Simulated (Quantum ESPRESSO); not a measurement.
# Wannier-interpolated electron–phonon scattering in Pd (Fm-3m)

How strongly do phonons scatter the electrons of Pd (Fm-3m), and how dense must the meshes be?

Calculated with Quantum ESPRESSO 7.5; DFT PBE, scalar-relativistic, plane waves, PseudoDojo 0.4.1 norm-conserving pseudopotentials.

Experimental background.

“Nearly itinerant ferromagnetism in CaNi2 and CaNi3” (2012, arxiv:1204.6355) quotes from earlier work for Pd (bulk crystal): Sommerfeld coefficient γ (elemental Pd, earlier literature) 9.45 mJ/(mol K²).

In doubt: a PseudoDojo file used here is known to give poor structures and forces, which bears on pressures, cells, forces and phonons.

## (1) The structure

Symmetry: Fm-3m, No. 225, cubic system. The conventional cell has a = 3.893 Å, b = 3.893 Å, c = 3.893 Å, α = 90.00°, β = 90.00°, γ = 90.00°. Nearest to Pd lie 12 Pd at 2.75 Å.

## (2) Relaxation

The cell is relaxed under the functional used for all that follows.

The input, relax.in:

```
&control
   calculation = 'vc-relax'
   prefix = 'x'
   outdir = './tmp'
   pseudo_dir = './pseudo'
   tprnfor = .true.
   tstress = .true.
   etot_conv_thr = 1.0d-05
   forc_conv_thr = 4.0d-04
/
&system
   ibrav = 0
   nat = 1
   ntyp = 1
   ecutwfc = 82.0
   occupations = 'smearing'
   smearing = 'mv'
   degauss = 0.02
/
&electrons
   conv_thr = 1.0d-11
/
&ions
/
&cell
   press_conv_thr = 0.4
/
ATOMIC_SPECIES
 Pd    106.4200  Pd.upf
CELL_PARAMETERS angstrom
     0.000000000    1.946500000    1.946500000
     1.946500000    0.000000000    1.946500000
     1.946500000    1.946500000    0.000000000
ATOMIC_POSITIONS crystal
 Pd     0.000000000   0.000000000   0.000000000
K_POINTS automatic
 12 12 12 0 0 0
```

Launch:

```console
OMP_NUM_THREADS=1 mpirun -n 8 pw.x -nk 8 -in relax.in > relax.out
```

What it wrote:

```text
Program PWSCF v.7.5

     This program is part of the open-source Quantum ESPRESSO suite
     for quantum simulation of materials; please cite
         "P. Giannozzi et al., J. Phys.:Condens. Matter 21 395502 (2009);
         "P. Giannozzi et al., J. Phys.:Condens. Matter 29 465901 (2017);
         "P. Giannozzi et al., J. Chem. Phys. 152 154105 (2020);
     in publications or presentations arising from this work. More details at

     Message from routine setup:
     using ibrav=0 with symmetry is DISCOURAGED, use correct ibrav instead

     G-vector sticks info
     --------------------
     sticks:   dense  smooth     PW     G-vecs:    dense   smooth      PW
     Sum         595     595    199                 9841     9841    1807

     Using Slab Decomposition

     bravais-lattice index     =            0
     lattice parameter (alat)  =       5.2020  a.u.
     unit-cell volume          =      99.5382 (a.u.)^3
     number of atoms/cell      =            1
     number of atomic types    =            1
     number of electrons       =        18.00
     number of Kohn-Sham states=           13
     kinetic-energy cutoff     =      82.0000  Ry
     charge density cutoff     =     328.0000  Ry
     scf convergence threshold =      1.0E-11
     mixing beta               =       0.7000
     number of iterations used =            8  plain     mixing
     energy convergence thresh.=      1.0E-05
     force convergence thresh. =      4.0E-04
     press convergence thresh. =      4.0E-01
     Exchange-correlation= PBE
                           (   1   4   3   4   0   0   0)
     nstep                     =           50

     celldm(1)=   5.201975  celldm(2)=   0.000000  celldm(3)=   0.000000
     celldm(4)=   0.000000  celldm(5)=   0.000000  celldm(6)=   0.000000

     crystal axes: (cart. coord. in units of alat)
               a(1) = (   0.000000   0.707107   0.707107 )
               a(2) = (   0.707107   0.000000   0.707107 )
               a(3) = (   0.707107   0.707107   0.000000 )
[...]
number of Kohn-Sham states=           13
     number of k points=    72  Marzari-Vanderbilt smearing, width (Ry)=  0.0200
     estimated scf accuracy    <       0.24365673 Ry
     estimated scf accuracy    <       0.19810345 Ry
     estimated scf accuracy    <       0.00098238 Ry
     estimated scf accuracy    <       0.00001998 Ry
     estimated scf accuracy    <       0.00000040 Ry
     estimated scf accuracy    <       0.00000006 Ry
     estimated scf accuracy    <          2.3E-10 Ry
     estimated scf accuracy    <          1.8E-11 Ry
     the Fermi energy is    18.9583 ev
!    total energy              =    -270.98098376 Ry
     estimated scf accuracy    <          3.2E-14 Ry
     convergence has been achieved in  11 iterations
          total   stress  (Ry/bohr**3)                   (kbar)     P=        0.66
   JOB DONE.
```

It took 7.8 s on 8 MPI ranks of Arm Neoverse V2, shared host; 62 s of CPU time.

Numbers from this step:

```
free energy     : -3686.8841 eV
pressure        : 0.066 GPa
volume per atom : 15.23 Å³/atom
```

The volume ends at 15.23 Å³ an atom, +3.3 % from the start.

## (3) Ground state

Linear response needs a tightly converged ground state.

The input, scf.in:

```
&control
   calculation = 'scf'
   prefix = 'x'
   outdir = './tmp'
   pseudo_dir = './pseudo'
   tprnfor = .true.
   tstress = .true.
/
&system
   ibrav = 0
   nat = 1
   ntyp = 1
   ecutwfc = 82.0
   occupations = 'smearing'
   smearing = 'mv'
   degauss = 0.02
/
&electrons
   conv_thr = 1.0d-12
/
ATOMIC_SPECIES
 Pd    106.4200  Pd.upf
CELL_PARAMETERS angstrom
     0.000000000    1.967457500    1.967457500
     1.967457500    0.000000000    1.967457500
     1.967457500    1.967457500    0.000000000
ATOMIC_POSITIONS crystal
 Pd     0.000000000   0.000000000   0.000000000
K_POINTS automatic
 12 12 12 0 0 0
```

Launch:

```console
OMP_NUM_THREADS=1 mpirun -n 8 pw.x -nk 8 -in scf.in > scf.out
```

What it wrote:

```text
[banner, memory and clock lines left out]
[...]
number of Kohn-Sham states=           13
     number of k points=    72  Marzari-Vanderbilt smearing, width (Ry)=  0.0200
     estimated scf accuracy    <       0.25404949 Ry
     estimated scf accuracy    <       0.22300225 Ry
     estimated scf accuracy    <       0.00098663 Ry
     estimated scf accuracy    <       0.00002324 Ry
     estimated scf accuracy    <       0.00000043 Ry
     estimated scf accuracy    <       0.00000011 Ry
     estimated scf accuracy    <          1.2E-10 Ry
     estimated scf accuracy    <          7.8E-11 Ry
     estimated scf accuracy    <          3.4E-12 Ry
     the Fermi energy is    18.9583 ev
!    total energy              =    -270.98098376 Ry
     estimated scf accuracy    <          2.2E-14 Ry
     convergence has been achieved in  10 iterations
          total   stress  (Ry/bohr**3)                   (kbar)     P=        0.66
```

It took 2.4 s on 8 MPI ranks; 18 s of CPU time.

Numbers from this step:

| Quantity | Value |
| --- | --- |
| Fermi energy | 18.96 eV |

The Fermi level lies at 18.96 eV and the pressure is 0.066 GPa.

## (4) Phonons on the coarse mesh

ph.x gives the dynamical matrices and the changes of the potential on a coarse q mesh, which EPW interpolates.

The input, ph.in:

```
phonons
&inputph
   prefix = 'x'
   outdir = './tmp'
   tr2_ph = 1.0d-14
   fildyn = 'x.dyn'
   fildvscf = 'dvscf'
   ldisp = .true.
   nq1 = 4
   nq2 = 4
   nq3 = 4
   alpha_mix(1) = 0.5
   amass(1) = 106.42
/
```

Launch:

```console
OMP_NUM_THREADS=1 mpirun -n 8 ph.x -nk 8 -in ph.in > ph.out
```

What it wrote:

```text
[banner, memory and clock lines left out]
Program PHONON v.7.5

     ./tmp/x.save/

     IMPORTANT: XC functional enforced from input :
     Exchange-correlation= PBE
                           (   1   4   3   4   0   0   0)
     Any further DFT definition will be discarded
     Please, verify this is what you really want

     G-vector sticks info

     Reading collected, re-writing distributed wavefunctions in ./tmp/

     Dynamical matrices for ( 4, 4, 4)  uniform grid of q-points
     (   8 q-points):
       N         xq(1)         xq(2)         xq(3)
       1   0.000000000   0.000000000   0.000000000
       2   0.176776695   0.176776695  -0.176776695
       3  -0.353553391  -0.353553391   0.353553391
       4   0.353553391   0.000000000   0.000000000
       5  -0.176776695  -0.530330086   0.530330086
       6   0.000000000  -0.353553391   0.353553391
       7  -0.707106781   0.000000000   0.000000000
       8  -0.707106781   0.353553391   0.000000000

     Number and degeneracy of irreps per q-point
       N         xq(1)         xq(2)         xq(3)   N irreps
       1   0.000000000   0.000000000   0.000000000       1
        3
       2   0.176776695   0.176776695  -0.176776695       2
        1   2
       3  -0.353553391  -0.353553391   0.353553391       2
        1   2
       4   0.353553391   0.000000000   0.000000000       2
        1   2
       5  -0.176776695  -0.530330086   0.530330086       3
     No degeneracy
       6   0.000000000  -0.353553391   0.353553391       3
     No degeneracy
       7  -0.707106781   0.000000000   0.000000000       2
        1   2
       8  -0.707106781   0.353553391   0.000000000       2
        1   2

     Saving dvscf to file. Distribute only q points, not irreducible representations.

     Calculation of q =    0.0000000   0.0000000   0.0000000

     phonons

     bravais-lattice index     =            0
     lattice parameter (alat)  =       5.2580  a.u.
     unit-cell volume          =     102.7881 (a.u.)^3
     number of atoms/cell      =            1
     number of atomic types    =            1
     kinetic-energy cut-off    =      82.0000  Ry
     charge density cut-off    =     328.0000  Ry
     convergence threshold     =      1.0E-14
     beta                      =       0.5000
     number of iterations used =            4
     Exchange-correlation= PBE
                           (   1   4   3   4   0   0   0)

     celldm(1)=    5.25798  celldm(2)=    0.00000  celldm(3)=    0.00000
     celldm(4)=    0.00000  celldm(5)=    0.00000  celldm(6)=    0.00000

     crystal axes: (cart. coord. in units of alat)
               a(1) = (  0.0000  0.7071  0.7071 )
               a(2) = (  0.7071  0.0000  0.7071 )
               a(3) = (  0.7071  0.7071  0.0000 )

     reciprocal axes: (cart. coord. in units 2 pi/alat)
               b(1) = ( -0.7071  0.7071  0.7071 )
               b(2) = (  0.7071 -0.7071  0.7071 )
               b(3) = (  0.7071  0.7071 -0.7071 )

     Atoms inside the unit cell:

     Cartesian axes

     site n.  atom      mass           positions (alat units)
        1  Pd    106.4200   tau(    1) = (    0.00000    0.00000    0.00000  )

     Computing dynamical matrix for
                    q = (   0.0000000   0.0000000   0.0000000 )

     49 Sym.Ops. (with q -> -q+G )

     G cutoff =  229.6955  (  10369 G-vectors)     FFT grid: ( 32, 32, 32)

     number of k points=    72  Marzari-Vanderbilt smearing, width (Ry)=  0.0200

     PseudoPot. # 1 for Pd read from file:
     ./pseudo/Pd.upf
     Pseudo is Norm-conserving + core correction, Zval = 18.0
     Using radial grid of 1252 points,  6 beta functions with:
                l(1) =   0
                l(2) =   0
                l(3) =   1
                l(4) =   1
                l(5) =   2
                l(6) =   2

     Mode symmetry, O_h (m-3m)  point group:

     Atomic displacements:
     There are    1 irreducible representations

     Representation     1      3 modes -  To be done

     Alpha used in Ewald sum =   2.8000

     Representation #   1 modes #   1   2   3

     Self-consistent Calculation

     Pert. #  1: Fermi energy shift (Ry) =     1.6156E-27    -1.9592E-38
     Pert. #  2: Fermi energy shift (Ry) =     3.2312E-27     1.0971E-37
     Pert. #  3: Fermi energy shift (Ry) =     2.6926E-27    -3.1347E-38

      thresh= 1.000E-02 alpha_mix =  0.500 |ddv_scf|^2 =  1.422E-05

     Pert. #  1: Fermi energy shift (Ry) =    -4.0390E-26     1.6530E-39
     Pert. #  2: Fermi energy shift (Ry) =    -2.1541E-26    -1.2245E-40
     Pert. #  3: Fermi energy shift (Ry) =    -1.8310E-26    -3.6734E-40

      thresh= 3.770E-04 alpha_mix =  0.500 |ddv_scf|^2 =  4.107E-07

     Pert. #  1: Fermi energy shift (Ry) =    -2.9619E-27     1.5306E-40
     Pert. #  2: Fermi energy shift (Ry) =     1.2925E-26     1.0714E-40
     Pert. #  3: Fermi energy shift (Ry) =     5.9238E-27     1.2245E-40

      thresh= 6.409E-05 alpha_mix =  0.500 |ddv_scf|^2 =  5.969E-09

     Pert. #  1: Fermi energy shift (Ry) =    -6.1931E-27     5.7397E-42
     Pert. #  2: Fermi energy shift (Ry) =     5.3853E-27     1.1862E-40
     Pert. #  3: Fermi energy shift (Ry) =     1.0771E-27    -5.3571E-41

      thresh= 7.726E-06 alpha_mix =  0.500 |ddv_scf|^2 =  1.147E-10

     Pert. #  1: Fermi energy shift (Ry) =    -8.0779E-28    -4.7831E-43
     Pert. #  2: Fermi energy shift (Ry) =    -1.0771E-27     5.7397E-42
     Pert. #  3: Fermi energy shift (Ry) =     2.6926E-28     9.5662E-43

      thresh= 1.071E-06 alpha_mix =  0.500 |ddv_scf|^2 =  7.989E-13

     Pert. #  1: Fermi energy shift (Ry) =    -7.5394E-27    -9.6409E-43
     Pert. #  2: Fermi energy shift (Ry) =     9.6935E-27     7.7725E-43
     Pert. #  3: Fermi energy shift (Ry) =    -1.3463E-27    -2.9894E-44

      thresh= 8.938E-08 alpha_mix =  0.500 |ddv_scf|^2 =  6.311E-14

     Pert. #  1: Fermi energy shift (Ry) =     0.0000E+00    -8.9683E-44
     Pert. #  2: Fermi energy shift (Ry) =    -3.7697E-27    -3.5873E-43
     Pert. #  3: Fermi energy shift (Ry) =     3.7697E-27    -3.2884E-43

      thresh= 2.512E-08 alpha_mix =  0.500 |ddv_scf|^2 =  2.996E-16

     End of self-consistent calculation

     Convergence has been achieved

     Number of q in the star =    1
     List of q in the star:
          1   0.000000000   0.000000000   0.000000000

     Diagonalizing the dynamical matrix

     q = (    0.000000000   0.000000000   0.000000000 )

 **************************************************************************
     freq (    1) =       0.066455 [THz] =       2.216693 [cm-1]
     freq (    2) =       0.066455 [THz] =       2.216693 [cm-1]
     freq (    3) =       0.066455 [THz] =       2.216693 [cm-1]
[...]
thresh= 7.504E-06 alpha_mix =  0.500 |ddv_scf|^2 =  2.026E-10

      thresh= 1.423E-06 alpha_mix =  0.500 |ddv_scf|^2 =  4.427E-12

      thresh= 2.104E-07 alpha_mix =  0.500 |ddv_scf|^2 =  1.595E-14

      thresh= 1.263E-08 alpha_mix =  0.500 |ddv_scf|^2 =  2.337E-15

     End of self-consistent calculation

     Convergence has been achieved

     Representation #   2 modes #   2   3

     Self-consistent Calculation

      thresh= 1.000E-02 alpha_mix =  0.500 |ddv_scf|^2 =  6.678E-05

[...]
End of self-consistent calculation

     Convergence has been achieved

     Number of q in the star =    3
     List of q in the star:
          1  -0.707106781   0.000000000   0.000000000
          2   0.000000000   0.000000000  -0.707106781
          3   0.000000000  -0.707106781   0.000000000

     Diagonalizing the dynamical matrix

     q = (   -0.707106781   0.000000000   0.000000000 )

 **************************************************************************
     freq (    1) =       4.531316 [THz] =     151.148439 [cm-1]
     freq (    2) =       4.531316 [THz] =     151.148439 [cm-1]
     freq (    3) =       6.416972 [THz] =     214.047160 [cm-1]
 **************************************************************************

     Mode symmetry, D_4h(4/mmm) point group:

     freq (   1-   2) =        151.1  [cm-1]   --> E_u  X_5' M_5'
     freq (   3-   3) =        214.0  [cm-1]   --> A_2u X_4' M_4'

     Calculation of q =   -0.7071068   0.3535534   0.0000000

     G-vector sticks info

     Title:
     phonons

     bravais-lattice index     =            0
     lattice parameter (alat)  =       5.2580  a.u.
     unit-cell volume          =     102.7881 (a.u.)^3
     number of atoms/cell      =            1
     number of atomic types    =            1
     number of electrons       =        18.00
     number of Kohn-Sham states=           13
     kinetic-energy cutoff     =      82.0000  Ry
     charge density cutoff     =     328.0000  Ry
     Exchange-correlation= PBE
                           (   1   4   3   4   0   0   0)

     celldm(1)=   5.257984  celldm(2)=   0.000000  celldm(3)=   0.000000
     celldm(4)=   0.000000  celldm(5)=   0.000000  celldm(6)=   0.000000

     crystal axes: (cart. coord. in units of alat)
               a(1) = (   0.000000   0.707107   0.707107 )
               a(2) = (   0.707107   0.000000   0.707107 )
               a(3) = (   0.707107   0.707107   0.000000 )

     reciprocal axes: (cart. coord. in units 2 pi/alat)
               b(1) = ( -0.707107  0.707107  0.707107 )
               b(2) = (  0.707107 -0.707107  0.707107 )
               b(3) = (  0.707107  0.707107 -0.707107 )

     PseudoPot. # 1 for Pd read from file:
     ./pseudo/Pd.upf
     Pseudo is Norm-conserving + core correction, Zval = 18.0
     Using radial grid of 1252 points,  6 beta functions with:
[...]
l(5) =   2
                l(6) =   2

     atomic species   valence    mass     pseudopotential
     Pd               18.00   106.42000     Pd( 1.00)

     48 Sym. Ops., with inversion, found

   Cartesian axes

     site n.     atom                  positions (alat units)
         1        Pd     tau(   1) = (   0.0000000   0.0000000   0.0000000  )

     number of k points=   524  Marzari-Vanderbilt smearing, width (Ry)=  0.0200

     Number of k-points >= 100: set verbosity='high' to print them.

     Dense  grid:    10369 G-vectors     FFT dimensions: (  32,  32,  32)

     The potential is recalculated from file :
     ./tmp/_ph0/x.q_8/x.save/charge-density

     Starting wfcs are    9 atomic +    4 random wfcs

     Band Structure Calculation
     Davidson diagonalization with overlap

     ethr =  5.56E-11,  avg # of iterations = 14.2

     End of band structure calculation

     Number of k-points >= 100: set verbosity='high' to print the bands.

     the Fermi energy is    18.9583 ev

     Writing config to output data dir ./tmp/_ph0/x.q_8/x.save/ :
     XML data file

     phonons

     bravais-lattice index     =            0
     lattice parameter (alat)  =       5.2580  a.u.
     unit-cell volume          =     102.7881 (a.u.)^3
     number of atoms/cell      =            1
     number of atomic types    =            1
     kinetic-energy cut-off    =      82.0000  Ry
     charge density cut-off    =     328.0000  Ry
     convergence threshold     =      1.0E-14
     beta                      =       0.5000
     number of iterations used =            4
     Exchange-correlation= PBE
                           (   1   4   3   4   0   0   0)

     celldm(1)=    5.25798  celldm(2)=    0.00000  celldm(3)=    0.00000
     celldm(4)=    0.00000  celldm(5)=    0.00000  celldm(6)=    0.00000

     crystal axes: (cart. coord. in units of alat)
               a(1) = (  0.0000  0.7071  0.7071 )
               a(2) = (  0.7071  0.0000  0.7071 )
               a(3) = (  0.7071  0.7071  0.0000 )

     reciprocal axes: (cart. coord. in units 2 pi/alat)
               b(1) = ( -0.7071  0.7071  0.7071 )
               b(2) = (  0.7071 -0.7071  0.7071 )
               b(3) = (  0.7071  0.7071 -0.7071 )

     Atoms inside the unit cell:

     Cartesian axes

     site n.  atom      mass           positions (alat units)
        1  Pd    106.4200   tau(    1) = (    0.00000    0.00000    0.00000  )

     Computing dynamical matrix for
                    q = (  -0.7071068   0.3535534   0.0000000 )

      8 Sym.Ops. (no q -> -q+G )

     G cutoff =  229.6955  (  10369 G-vectors)     FFT grid: ( 32, 32, 32)

     number of k points=   524  Marzari-Vanderbilt smearing, width (Ry)=  0.0200

     PseudoPot. # 1 for Pd read from file:
     ./pseudo/Pd.upf
     Pseudo is Norm-conserving + core correction, Zval = 18.0
     Using radial grid of 1252 points,  6 beta functions with:
                l(1) =   0
                l(2) =   0
                l(3) =   1
                l(4) =   1
                l(5) =   2
                l(6) =   2

     Mode symmetry, D_2d (-42m) point group:

     Atomic displacements:
     There are    2 irreducible representations

     Representation     1      1 modes -  To be done

     Representation     2      2 modes -  To be done

     Alpha used in Ewald sum =   2.8000

     Representation #   1 mode #   1

     Self-consistent Calculation

[...]
End of self-consistent calculation

     Convergence has been achieved

     Representation #   2 modes #   2   3

     Self-consistent Calculation

      thresh= 1.000E-02 alpha_mix =  0.500 |ddv_scf|^2 =  1.983E-04

      thresh= 1.408E-03 alpha_mix =  0.500 |ddv_scf|^2 =  8.901E-06

      thresh= 2.983E-04 alpha_mix =  0.500 |ddv_scf|^2 =  7.594E-08

      thresh= 2.756E-05 alpha_mix =  0.500 |ddv_scf|^2 =  2.813E-09

      thresh= 5.304E-06 alpha_mix =  0.500 |ddv_scf|^2 =  2.473E-11

      thresh= 4.973E-07 alpha_mix =  0.500 |ddv_scf|^2 =  9.993E-13

      thresh= 9.996E-08 alpha_mix =  0.500 |ddv_scf|^2 =  6.345E-14

      thresh= 2.519E-08 alpha_mix =  0.500 |ddv_scf|^2 =  1.724E-15

     End of self-consistent calculation

     Convergence has been achieved

     Number of q in the star =    6
     List of q in the star:
          1  -0.707106781   0.353553391  -0.000000000
          2   0.707106781   0.000000000   0.353553391
          3   0.707106781   0.000000000  -0.353553391
          4   0.707106781  -0.353553391   0.000000000
          5   0.353553391   0.000000000  -0.707106781
          6  -0.353553391  -0.000000000   0.707106781

     Diagonalizing the dynamical matrix

     q = (   -0.707106781   0.353553391   0.000000000 )

 **************************************************************************
     freq (    1) =       3.969122 [THz] =     132.395650 [cm-1]
     freq (    2) =       5.384795 [THz] =     179.617425 [cm-1]
     freq (    3) =       5.384795 [THz] =     179.617425 [cm-1]
 **************************************************************************

     Mode symmetry, D_2d (-42m) point group:

     freq (   1-   1) =        132.4  [cm-1]   --> B_2  X_3  W_2
     freq (   2-   3) =        179.6  [cm-1]   --> E    X_5  W_3
```

The job ended after 8.3 min (8 MPI ranks).

Numbers from this step:

```yaml
lowest_frequency_off_the_zone_centre: 66.12 cm⁻¹
largest_magnitude_of_the_acoustic_modes_at_the_zone_centre_before_the_sum_rule: 2.217 cm⁻¹
```

(Part 1 of 4 ends here.)

[The logs of pw.x and epw.x are selected lines.]

[Logs are printed without paths, hosts, clocks, repeated set-up lines and the standing remarks that a program may print on its own settings, such as how far it seeks lower states.]

[Hosts, paths, dates, database ids (printed as entryN), source tags and the programs' standing remarks are cut or masked in the printed files.]
